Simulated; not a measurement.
# Charge state 0 of Nb_Al in AlN (P6_3mc), part 2 of 2

Aim: the structure, spin and electronic states of Nb_Al in AlN (P6_3mc) with charge 0. The model is a cell of 72 host atoms with 1 Al taken out and 1 Nb put in.

Plane-wave PAW DFT, r2SCAN; relaxation and single points of a defect supercell.

So far: Starting point; Relaxing the atoms, r2SCAN.

### Step 2. Relaxing the atoms, r2SCAN (continued)

Level of this step: plane-wave PAW DFT, r2SCAN; relaxation of all atoms of a defect supercell; PAW set soft_1.

Relaxation path:

```csv
step,energy less that of the first step (eV),largest force component (eV/Å)
1,0.0000,5.1809
2,-3.5727,1.6538
3,-4.2859,2.0528
4,-4.5268,0.2601
5,-4.5427,0.0432
6,-4.5436,0.0124
```

The atoms that moved most (Å, from the sites as typed, ahead of the random displacement, the mean shift of all atoms taken out):

```csv
atom,dx,dy,dz,length
Nb34,0.123,-0.079,-0.326,0.357
N35,0.212,-0.120,-0.061,0.251
N11,-0.182,-0.047,-0.050,0.194
N43,-0.047,0.179,-0.045,0.191
Al33,0.058,-0.033,-0.076,0.101
N36,-0.002,0.000,0.092,0.092
Al58,0.066,0.019,0.040,0.079
Al26,0.018,-0.064,0.040,0.078
```

The largest force component ends at 0.0124 eV/Å, within the tolerance of 0.02 eV/Å. The energy fell by 4.54 eV, counted from the randomly displaced start.

Neighbours of Nb34 at the end:

```csv
atom,distance (Å)
N35,1.919
N11,2.074
N43,2.081
N40,2.250
N36,2.665
Al33,2.820
Al9,2.911
Al41,2.913
```

### Step 3. Single point

The relaxed structure is kept and the sampling changed to a 2×2×2 shifted mesh. This run also reports how far each state near the gap is spread.

The sampling is now a 2×2×2 shifted mesh.

Input file q0.point/input.yaml:

```yaml
crystal:
  checkpoint: "../q0.relax.run"
  host: checkpoint
basis:
  ecutwfc: 500
  xc_grid: 2
hamiltonian:
  xc: r2scan
  pseudopotentials: { kind: paw, paw: { folder: soft_1 } }
kpoints:
  mp_grid: { grid: [2, 2, 2], shift: [0.5, 0.5, 0.5] }
scf:
  occupations: { method: fermi_dirac, width: 0.01 }
  max_iter: 60
output:
  forces: true
  eigenvalues: true
  charged_corrections:
    epsilon: [4.49, 4.49, 4.72]
    static_epsilon: [8.15, 8.15, 9.65]
    defect_position: [0.444444, 0.555556, 0.499602]
  eigenstates: { localisation: true }
  populations: true
  band_densities: [{ bands: [v1, v1] }, { bands: [c1, c1] }]
  write_density: true
  write_potential: true
  volumetric_format: npy
checkpoint:
  read: "../q0.relax.run"
  write: "../q0.point.run"
  compress: false
  write_wavefunctions: false
  write_every: 100000
```

Run with:

```bash
$ dft run input.yaml --threads 4 --pin off --max-ram 15073MiB --backend cpu --events-out ev --progress --plain --runs-dir out
```

Numbers of over 12 decimals in the logs are rounded to 6 here.

Output:

```text
[...]
crystal.checkpoint: the structure is that of <dir>, a `relax` run, at its step 6: its result, under r2scan at a charge of 0 e; 72 atoms read, 0 with a starting moment; crystal.structure_sha256 for this input is
[...]
Crystal: 72 atoms, lattice volume = 748.907 Å³
Basis set: ecut = 500 eV, 18913 PW (Γ), exchange–correlation on 144×144×150 points (8 copies of the dense FFT grid, shifted against one another)
Bands: 221, of which v1, the nominal top of the filled ones, is band 149 counted from 1 (148 counted from 0)
Symmetry: 1 space group operations
[...]
k-points: 4 of 8 (time reversal used)
[...]
Stability of the state it starts from, as read at its close in the unpolarized treatment: not read negative (Ritz values of 1 − χ₀K, real part plus size of imaginary part, from 1.0 to 1.5, by its mixing steps under no symmetry)
[...]
SCF iter   7: F=-37443.796792 eV  HF=-37443.796792 eV  |F-HF|=2.98e-9  |Δ(HF+E_count)|=   2.73e-9  Δρ=1.75e-6  dr2=1.95e-8  dr2_τ=3.42e-9  ethr=3.36e-11  ⟨swp⟩=12.5  Hψ=5671  notcnv=0
SCF 1 converged in 7 iterations: F = -37443.796792 eV  dr2 = 1.95e-8
[...]
SCF converged after 7 iterations
Free energy (F): -37443.796792 eV
[...]
Internal energy: -37443.796792 eV  (E = F + TS)
E sigma→0 (E₀):  -37443.796792 eV
Fermi energy:    11.099564 eV
[...]
--- Forces (eV/Å), atoms counted from 1 ---
  atom   1  Al     0.02569258     0.00026154    -0.01998673
  atom   2  Al    -0.01072016     0.02105415    -0.01494088
  [... 8 atoms left out ...]
  atom  11  N      0.10234278    -0.06749512     0.08147103
  [... 1 atom left out ...]
  atom  13  Al     0.02338682    -0.01835551    -0.01066880
  [... 20 atoms left out ...]
  atom  34  Nb    -0.22815431     0.11037909    -0.08540273
  atom  35  N      0.09860812    -0.04675290     0.05906445
  atom  36  N     -0.04520909     0.03291416     0.02967469
  atom  37  Al     0.02393343    -0.01591777    -0.01597647
  [... 2 atoms left out ...]
  atom  40  N     -0.02134156     0.00235536     0.01271582
  [... 2 atoms left out ...]
  atom  43  N      0.11217630    -0.04754632     0.06994971
  [... 1 atom left out ...]
  atom  45  Al     0.02681177    -0.00420138    -0.01297484
  [... 27 atoms left out ...]
  max |Σ_I F_I| component: 7.96e-2 eV/Å
--- Band table (eV) ---
[...]
[... further k-points left out ...]
--- Löwdin populations: 72 sites ---
  site symbol       q [e]
     0     Al      1.8624
     1     Al      1.8741
  [... 8 atoms left out ...]
    10      N      5.9697
  [... 1 atom left out ...]
    12     Al      1.8763
  [... 20 atoms left out ...]
    33     Nb     12.1502
    34      N      5.8833
    35      N      6.0216
    36     Al      1.8793
  [... 2 atoms left out ...]
    39      N      5.9864
  [... 2 atoms left out ...]
    42      N      5.9722
  [... 1 atom left out ...]
    44     Al      1.8759
  [... 27 atoms left out ...]
  spilling = 0.008285 (of n_electrons = 298.000000)
--- Band densities, each state counted as filled ---
  window                                       electrons  max residual (eV)  cut levels
  bands: [v1, v1]                               2.000000             2.7e-9           0
  bands: [c1, c1]                               2.000000             1.5e-4           0
```

It took 35 s on 4 threads of Intel Xeon 6975P-C (Granite Rapids), shared host; peak memory 4.1 GiB; 2 min of CPU time.

In the SCF lines HF is the Harris–Foulkes energy and dr2 the Hartree energy of the density residual, in eV; the loop may stop once dr2 is under the threshold and the program's other checks hold. Hψ counts applications of the Hamiltonian.

Under r2SCAN at a 2×2×2 shifted mesh the largest force component on this structure is 0.23 eV/Å, so it isn't at rest in these settings.

From eigenstates.tsv, first k-point; energies on the run's zero. The participation number counts the atoms that a state is spread over, of 72; bands count from 0.

```csv
spin,band,energy (eV),occupation,participation,largest share on,share
both,143,6.744,2.00,42.4,N16,0.04
both,144,6.780,2.00,40.5,N39,0.05
both,145,6.819,2.00,31.6,N43,0.08
both,146,6.860,2.00,33.6,N11,0.08
both,147,6.943,2.00,44.4,N43,0.04
both,148,10.903,2.00,2.9,Nb34,0.57
both,149,11.350,0.00,3.0,Nb34,0.57
both,150,12.065,0.00,6.0,Nb34,0.38
both,151,12.279,0.00,5.8,Nb34,0.38
both,152,12.815,0.00,9.3,Nb34,0.29
both,153,13.179,0.00,63.1,Al18,0.03
```

Under r2SCAN at the first k-point of a 2×2×2 shifted mesh, the highest filled state is spread over 3 of 72 atoms, and the lowest empty one, 0.45 eV above it, is spread over 3 of 72 atoms.

Löwdin populations of the atoms near the centre, and their excess over far atoms of the same element, which can also hold differences between inequivalent host sites (the log counts sites from 0):

```csv
atom,distance from the centre (Å),electrons,excess
Nb34,0.36,12.150,-
N40,1.92,5.986,-0.084
N11,2.07,5.970,-0.101
N43,2.07,5.972,-0.099
N35,2.15,5.883,-0.188
N36,2.99,6.022,-0.049
Al13,3.05,1.876,0.014
Al45,3.05,1.876,0.013
```

Smooth density of the highest filled band in the ac plane at fractional y = 0.556, through the centre, with atoms of Al and N and Nb within 0.45 Å of it.

Ten steps, logarithmic in the rise over the least value, from '_' (0.00 Å⁻³) to '@' (0.33 Å⁻³), each cell a mean:
```
____________________________________________________
____________________________________________________
____________________________________________________
____________________________________________________
____________________________....____________________
________________......__..........______....________
________________..::--------::..________....________
____..::..________..------::__________..::..________
____....____________________......______::..________
________________..::::__::====--::::..______________
________________::==++--++##**++----::..____________
__________..____::++####@@@@##==----::..____________
__________..____....++%%@@##--........______________
__________________::**##@@@@%%==..__________________
____________..____--++==##%%##++--..________________
__________......__..::..--++++==--::________________
____________..____________::------::________________
______..____________________..::::..________________
____..--::________..::......__________..::__________
____..::..______....::::::..__________......________
__________________....____________________..________
____________________________________________________
____________________________________________________
____________________________________________________
```
Columns run along a (9.3 Å), rows up along c (10.0 Å). Atoms in or near the plane, at fractional coordinates: Al at (0.11, 0.50), N at (0.11, 0.19), Al at (0.11, 0.00), N at (0.11, 0.69), Nb at (0.45, 0.47), N at (0.45, 0.20), Al at (0.45, 0.00), N at (0.45, 0.69), Al at (0.79, 0.50), N at (0.78, 0.19), Al at (0.78, 0.00), N at (0.78, 0.69).

Smooth density of the lowest empty band in the ac plane at fractional y = 0.556, through the centre, with atoms of Al and N and Nb within 0.45 Å of it.

Values in Å⁻³, 13 rows by 16 columns, each cell a mean:
```
0.00 0.00 0.00 0.00 0.00 0.00 0.00 0.00 0.00 0.00 0.00 0.00 0.00 0.00 0.00 0.00
0.00 0.00 0.00 0.00 0.00 0.00 0.00 0.00 0.00 0.00 0.00 0.00 0.00 0.00 0.00 0.00
0.00 0.00 0.00 0.00 0.00 0.01 0.00 0.00 0.01 0.01 0.00 0.00 0.00 0.00 0.00 0.00
0.00 0.00 0.00 0.00 0.00 0.01 0.02 0.02 0.02 0.00 0.00 0.00 0.00 0.00 0.00 0.00
0.00 0.00 0.00 0.00 0.00 0.00 0.01 0.00 0.01 0.01 0.00 0.00 0.00 0.00 0.00 0.00
0.00 0.00 0.00 0.00 0.01 0.04 0.11 0.05 0.12 0.05 0.01 0.00 0.00 0.00 0.00 0.00
0.00 0.00 0.00 0.00 0.00 0.03 0.23 0.26 0.24 0.04 0.00 0.00 0.00 0.00 0.00 0.00
0.00 0.00 0.00 0.00 0.00 0.09 0.48 0.25 0.22 0.04 0.00 0.00 0.00 0.00 0.00 0.00
0.00 0.00 0.00 0.00 0.01 0.04 0.07 0.02 0.04 0.02 0.00 0.00 0.00 0.00 0.00 0.00
0.00 0.00 0.00 0.00 0.00 0.00 0.00 0.00 0.00 0.00 0.00 0.00 0.00 0.00 0.00 0.00
0.00 0.00 0.00 0.00 0.00 0.00 0.01 0.01 0.01 0.00 0.00 0.00 0.00 0.00 0.00 0.00
0.00 0.00 0.00 0.00 0.00 0.00 0.00 0.00 0.00 0.00 0.00 0.00 0.00 0.00 0.00 0.00
0.00 0.00 0.00 0.00 0.00 0.00 0.00 0.00 0.00 0.00 0.00 0.00 0.00 0.00 0.00 0.00
```
Columns run along a (9.3 Å), rows up along c (10.0 Å). Atoms in or near the plane, at fractional coordinates: Al at (0.11, 0.50), N at (0.11, 0.19), Al at (0.11, 0.00), N at (0.11, 0.69), Nb at (0.45, 0.47), N at (0.45, 0.20), Al at (0.45, 0.00), N at (0.45, 0.69), Al at (0.79, 0.50), N at (0.78, 0.19), Al at (0.78, 0.00), N at (0.78, 0.69).

Electrostatic potential energy in the ac plane at fractional y = 0.556, through the centre, with atoms of Al and N and Nb within 0.45 Å of it. With pseudopotentials it is smooth inside the atoms' cores, unlike the true potential.

Values in eV, 13 rows by 16 columns, each cell a mean:
```
  1  -1  -1   2   9   5  -2   0  -1   9   8  -2   1  -3   6   9
  9   6   7  10  10  10   8   7   9  10  10   8   6   8  10  10
  8   9   9   7   2   6   9   9   9   3   3   9   9   9   5   2
  4 -25 -23   4   0   4 -14 -30  -3   2   3  -3 -31 -13   4   1
  8 -16 -14   8   9  10  -5 -19   3  10  10   2 -20  -6   9   9
  2  -1  -2   5  10   9   0  -8   0   9   9   1  -1  -2   6   9
 -3   7   3   0   9   2 -32 -42 -32   1   7  -3   8   1   2   8
  6  -1   0   8  10   4 -22 -35 -21   4   9   5  -1   1   9  10
  9  10  10   9   8   8   6   4   6   8   8  10  10  10   8   7
  6  -2  -1   5   0   5  -2 -12   4   2   2   5  -4   2   3  -2
  3 -33 -29   5   6   7 -18 -35  -3   6   6  -5 -37 -19   7   6
  8  -3  -2   9  10   9   2  -3   6  10  10   6  -6   2  10  10
 -1   3   2   0   9   3  -1   5  -3   8   8  -3   5  -2   4   9
```
Columns run along a (9.3 Å; values clipped at the 3rd and 97th percentile), rows up along c (10.0 Å). Atoms in or near the plane, at fractional coordinates: Al at (0.11, 0.50), N at (0.11, 0.19), Al at (0.11, 0.00), N at (0.11, 0.69), Nb at (0.45, 0.47), N at (0.45, 0.20), Al at (0.45, 0.00), N at (0.45, 0.69), Al at (0.79, 0.50), N at (0.78, 0.19), Al at (0.78, 0.00), N at (0.78, 0.69).

From the caveats of place-levels on the r2SCAN run of this state at a 2×2×2 shifted mesh, each cut to its opening words:

- charge 0: its displacements don't fall off away from the defect: farther atoms stand 0.014 Å off the host's places

### Step 4. Outcome

```yaml
charge: 0
total_moment: none, the run has no spin polarisation
energy_over_the_lowest_state_of_this_charge_uncorrected: 0.76 eV
energy_gained_in_the_first_finished_relaxation_of_this_state_as_set_up: 4.54 eV, from the randomly displaced start
largest_displacement_from_the_ideal_sites: 0.36 Å
neighbours_of_nb34: N 1.92, N 2.07, N 2.08, N 2.25, N 2.66, Al 2.82 Å
move_of_nb34_off_its_site: 0.36 Å
highest_filled_state_at_the_first_k_point: spread over 3 of 72 atoms
lowest_empty_state_at_the_first_k_point: 0.45 eV above it, spread over 3 of 72 atoms
```

In words: At charge 0 the cell relaxes by 4.54 eV from its start (a figure that depends in part on that start) in its first finished relaxation; after the last one (r2SCAN) atoms stand up to 0.36 Å from the ideal sites; at the first k-point the highest filled state is spread over 3 of 72 atoms and the lowest empty one lies 0.45 eV above it. place-levels (r2SCAN) holds charge 0 at 2 μB (lowest) and 0 μB (0.76 eV over the lowest), and puts (+1/0) at 3.06 eV and (0/−1) at 4.56 eV above the valence top, with a gap of 4.88 eV. Another run of this charge, with another spin or start, lies 0.76 eV lower under r2SCAN at a 2×2×2 shifted mesh, so this is not the ground state. The energy fell by 4.544 eV from the randomly displaced start; against the sites as typed, Nb34 ends farthest off, by 0.36 Å, once the mean shift is taken out. Limits: r2SCAN makes the gap too small and tends to spread out bound carriers; force components of up to 0.23 eV/Å remain in a run at the final settings.

[Logs are printed without paths, hosts, clocks, repeated set-up lines and the standing remarks that a program may print on its own settings, such as how far it seeks lower states.]

[Hosts, paths, dates, database ids (printed as entryN), source tags and the programs' standing remarks are cut or masked in the printed files.]

[A defect's name tells the site on which it was built; relaxed atoms can leave that site.]

[For some hosts the program warned that the k-mesh of the response run may be too coarse for force constants and the static dielectric constant; such warnings are not shown here.]
